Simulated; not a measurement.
# Collinear magnetic orders of FeAgO2, part 2 of 2

Does FeAgO2 prefer parallel or opposed moments?

Plane-wave spin-polarised DFT; first run at PBE with U = 4.5 eV on Fe d; each input names its own settings.

So far, largest site moment (μB): step 2 (order 1, typed as ferro +) 3.95; step 3 (run 2 (antiferro q=(0,1/2,1/2) +−)) 3.93; step 4 (run 3 (antiferro q=(0,0,1/2) +−)) 3.93.

In doubt: couplings from runs with rigid moments are approximate, which bears on exchange couplings and what follows from them.

## Step 5: Run 4 (antiferro q=(1/2,1/2,1/2) +−)

Level of this step: PBE with U = 4.5 eV on Fe d; plane-wave spin-polarised DFT, collinear, default PAW files, self-consistent single point.

The density is converged from the given moments; the state reached depends on that start.

To compare like with like, the orbital state of the lowest run so far is carried over.

This order needs a doubled cell of 8 atoms.

This run holds the same structure in another cell (a 6.440 → 12.881 Å, b 6.440 → 12.517 Å, c 12.881 → 12.517 Å, α 27.3 → 13.9°, β 27.3 → 13.6°, γ 27.3 → 13.6°).

Input file input.yaml:

```yaml
crystal:
  lattice:
    - [3.0391, 1.754625203, 12.3933333334]
    - [0.0, 1.754625203, 12.3933333334]
    - [1.51955, -0.8773126016, 12.3933333334]
  atoms:
    - { symbol: Fe, position: [0.75, 0.5, 0.5], spin: 4.0 }
    - { symbol: Fe, position: [0.25, 0.5, 0.5], spin: -4.0 }
    - { symbol: Ag, position: [0.0, 0.0, 0.0] }
    - { symbol: Ag, position: [0.5, 0.0, 0.0] }
    - { symbol: O, position: [0.9444, 0.1112, 0.1112] }
    - { symbol: O, position: [0.4444, 0.1112, 0.1112] }
    - { symbol: O, position: [0.5556, 0.8888, 0.8888] }
    - { symbol: O, position: [0.0556, 0.8888, 0.8888] }
magnetization:
  spin_polarized: true
kpoints:
  mp_grid: { grid: [5, 10, 10] }
hamiltonian:
  xc: pbe
  hubbard:
    occupation_matrices:
      a0_more:
        matrix:
          - [0.9971, -0.0004, -0.0002, 0.0, -0.0001]
          - [-0.0004, 0.9939, 0.0005, 0.0, -0.0027]
          - [-0.0002, 0.0005, 0.9933, -0.0027, 0.0]
          - [0.0, 0.0, -0.0027, 0.9955, -0.0001]
          - [-0.0001, -0.0027, 0.0, -0.0001, 0.9954]
      a0_less:
        matrix:
          - [0.0666, 0.0028, 0.0016, -0.0015, -0.0025]
          - [0.0028, 0.2102, -0.0076, -0.0001, 0.1027]
          - [0.0016, -0.0076, 0.219, 0.1028, -0.0001]
          - [-0.0015, -0.0001, 0.1028, 0.1677, -0.0028]
          - [-0.0025, 0.1027, -0.0001, -0.0028, 0.1645]
    sites:
      - { site: 0, l: d, u_eff: 4.5, starting_ns: [{ spin: up, occupation_matrix: a0_more }, { spin: down, occupation_matrix: a0_less }] }
      - { site: 1, l: d, u_eff: 4.5, starting_ns: [{ spin: up, occupation_matrix: a0_less }, { spin: down, occupation_matrix: a0_more }] }
scf:
  occupations: { method: fermi_dirac, width: 0.1 }
  lower_state_search: "off"
checkpoint:
  write: ground.run
  compress: false
  write_wavefunctions: false
  write_every: 100000
```

Started as:

```console
dft run input.yaml --threads 2 --pin off --max-ram 5120MiB --backend cpu --events-out ev --progress --plain --runs-dir out
```

Numbers of over 12 decimals in the logs are rounded to 6 here.

What it wrote:

```text
[...]
Crystal: 8 atoms, lattice volume = 99.131 Å³
Basis set: ecut = 420 eV, 1931 PW (Γ), FFT grids on a1−a3, a2−a3, a3
Bands: 62, of which v1, the nominal top of the filled ones, is band 47 counted from 1 (46 counted from 0)
Symmetry: 2 space group operations
k-points: 252 of 500
[...]
Starting moments: Σ|m| = 8 μB on 2 of 8 sites
[...]
Free energy (F): -26404.843900 eV
[...]
Internal energy: -26404.843339 eV  (E = F + TS)
E sigma→0 (E₀):  -26404.843619 eV
Entropy (-TS):   -0.000562 eV (-0.070 meV/atom)
Fermi energy:    12.288137 eV
[...]
--- Specified on-site occupations, and those of the state reported ---
  electrons in the specified blocks: 11.6064 specified, 11.5937 found
[...]
Occupation matrices written to <dir>
[key lines of the parts left out:]
SCF converged after 15 iterations
Magnetization: 0.0000 μB (47.0000 up, 47.0000 down)
```

The job ended after 61 s (2 threads of Arm Neoverse V2, shared host; peak memory 2.1 GiB; 2 min of CPU time).

The run ends antiferromagnetic, with moments up to 3.95 μB, 1.80 meV an atom below the first run in free energy.

## Step 6: Order 5, typed as ferro +

An open shell under U can end in several orbital states, so this order is run again from the occupation matrices of the lowest run so far.

Input file input.yaml:

```yaml
crystal:
  lattice:
    - [1.51955, 0.8773126015, 6.1966666667]
    - [-1.51955, 0.8773126015, 6.1966666667]
    - [0.0, -1.7546252031, 6.1966666667]
  atoms:
    - { symbol: Fe, position: [0.5, 0.5, 0.5], spin: 4.0 }
    - { symbol: Ag, position: [0.0, 0.0, 0.0] }
    - { symbol: O, position: [0.1112, 0.1112, 0.1112] }
    - { symbol: O, position: [0.8888, 0.8888, 0.8888] }
magnetization:
  spin_polarized: true
kpoints:
  mp_grid: { grid: [10, 10, 10] }
hamiltonian:
  xc: pbe
  hubbard:
    occupation_matrices:
      a0_more:
        matrix:
          - [0.9971, -0.0004, -0.0002, 0.0, -0.0001]
          - [-0.0004, 0.9939, 0.0005, 0.0, -0.0027]
          - [-0.0002, 0.0005, 0.9933, -0.0027, 0.0]
          - [0.0, 0.0, -0.0027, 0.9955, -0.0001]
          - [-0.0001, -0.0027, 0.0, -0.0001, 0.9954]
      a0_less:
        matrix:
          - [0.0666, 0.0028, 0.0016, -0.0015, -0.0025]
          - [0.0028, 0.2102, -0.0076, -0.0001, 0.1027]
          - [0.0016, -0.0076, 0.219, 0.1028, -0.0001]
          - [-0.0015, -0.0001, 0.1028, 0.1677, -0.0028]
          - [-0.0025, 0.1027, -0.0001, -0.0028, 0.1645]
    sites:
      - { site: 0, l: d, u_eff: 4.5, starting_ns: [{ spin: up, occupation_matrix: a0_more }, { spin: down, occupation_matrix: a0_less }] }
scf:
  occupations: { method: fermi_dirac, width: 0.1 }
  lower_state_search: "off"
checkpoint:
  write: ground.run
  compress: false
  write_wavefunctions: false
  write_every: 100000
```

What it wrote:

```text
[...]
Crystal: 4 atoms, lattice volume = 49.565 Å³
Basis set: ecut = 420 eV, 951 PW (Γ), FFT grids on a1−a3, a2−a3, a3
Bands: 31, of which v1, the nominal top of the filled ones, is band 24 counted from 1 (23 counted from 0)
Symmetry: 2 space group operations
k-points: 504 of 1000
[...]
Starting moments: Σ|m| = 4 μB on 1 of 4 sites
[...]
Free energy (F): -13202.414735 eV
[...]
Internal energy: -13202.414190 eV  (E = F + TS)
E sigma→0 (E₀):  -13202.414462 eV
Entropy (-TS):   -0.000546 eV (-0.136 meV/atom)
Fermi energy:    12.322136 eV
[...]
--- Specified on-site occupations, and those of the state reported ---
  electrons in the specified blocks: 5.8032 specified, 5.7953 found
[...]
Occupation matrices written to <dir>
[key lines of the parts left out:]
SCF converged after 16 iterations
Magnetization: 4.9993 μB (25.9997 up, 21.0003 down)
```

The job ended after 63 s (2 threads; peak memory 1.4 GiB; 2.1 min of CPU time).

The run ends ferromagnetic, with moments up to 3.95 μB.

It ends on the same state as the earlier run of this order.

## Step 7: Energies of the orders

Lowest of the starts tried; no proof of the ground state. Ranking, by row:

| typed order | final state | order kept | energy over the lowest (meV an atom) | energy (meV a magnetic atom) | largest moment (μB) | net moment (μB a cell) | atoms |
| --- | --- | --- | --- | --- | --- | --- | --- |
| antiferro q=(0,1/2,1/2) +- | antiferromagnetic | yes | 0 | 0 | 3.927 | 0 | 8 |
| antiferro q=(0,0,1/2) +- | antiferromagnetic | yes | 0.476 | 1.905 | 3.927 | 0 | 8 |
| antiferro q=(1/2,1/2,1/2) +- | antiferromagnetic | yes | 5.373 | 21.49 | 3.947 | 0 | 8 |
| ferro + | ferromagnetic | yes | 7.176 | 28.71 | 3.95 | 4.999 | 4 |

## Step 8: Do the couplings give these energies?

Couplings from a run on the lowest state (rigid moments), the nearest shells, then any above a tenth of the largest J:

| pair | distance (Å) | mean J (meV) | range within the shell (meV) |
| --- | --- | --- | --- |
| Fe–Fe | 3.04 | -8.12 | 0.047 |
| Fe–Fe | 5.26 | -0.777 | 0 |
| Fe–Fe | 6.08 | -1.31 | 0.029 |
| Fe–Fe | 6.44 | -0.357 | 0.0090 |
| Fe–Fe | 7.12 | -0.0769 | 0.0071 |
| Fe–Fe | 7.74 | -0.121 | 0.017 |
| Fe–Fe | 8.04 | -0.0325 | 0.023 |
| Fe–Fe | 8.86 | -0.0753 | 0 |

With E = −Σ J e·e over ordered pairs, summed pair by pair out to 11.16 Å, the orders cost (meV a magnetic atom):

| typed order | self-consistent | from the couplings |
| --- | --- | --- |
| antiferro q=(0,1/2,1/2) +- | 0.0 | 0.0 |
| antiferro q=(0,0,1/2) +- | 1.9 | 1.5 |
| antiferro q=(1/2,1/2,1/2) +- | 21.5 | 66.8 |
| ferro + | 28.7 | 78.1 |

## Step 9: Results

```
lowest state found                : antiferromagnetic (typed antiferro q=(0,1/2,1/2) +−)
largest site moment in that state : 3.93 μB
net moment a cell in that state   : 0 μB
next state                        : antiferromagnetic, 1.91 meV a magnetic atom higher
```

**Reading.** Of the runs that finished, the antiferromagnetic state from the start «antiferro q=(0,1/2,1/2) +−» lies lowest, with moments up to 3.93 μB, 1.9 meV a magnetic atom below the next, another antiferromagnetic state. The two lowest states lie so close that the mesh, the functional or spin–orbit coupling could swap them. The moments on Fe change by no more than 1 % between the orders, so they keep their size. A coupling run on the lowest state with moments reads a negative rotation (-24 meV a cell at q = (0.20, 0.00, 0.30) of its cell, a point of a coarse mesh), so another order, collinear or not, may lie lower; for orders in the ranking the self-consistent energies outweigh this reading. The couplings rank the orders as the self-consistent runs do, but miss their sizes by more than the largest.

What this leaves open: Only 4 distinct collinear end states were compared; further patterns, canted and longer-period orders are not in the ranking. The cell is a database entry; whether it is the phase that this substance takes at low temperature was not checked, so the results belong to this structure alone. The program's own search for lower states was off in the run that this rests on.

[Logs and program files are shortened in this print: banners, set-up blocks, solver, clock and traceback lines can be left out without a mark of their own.]

[Logs are printed without paths, hosts, clocks, repeated set-up lines and the standing remarks that a program may print on its own settings, such as how far it seeks lower states.]

[Hosts, paths, dates, database ids (printed as entryN), source tags and the programs' standing remarks are cut or masked in the printed files.]

[Where a cell is said to come from a database of computed structures, the database is the Materials Project.]
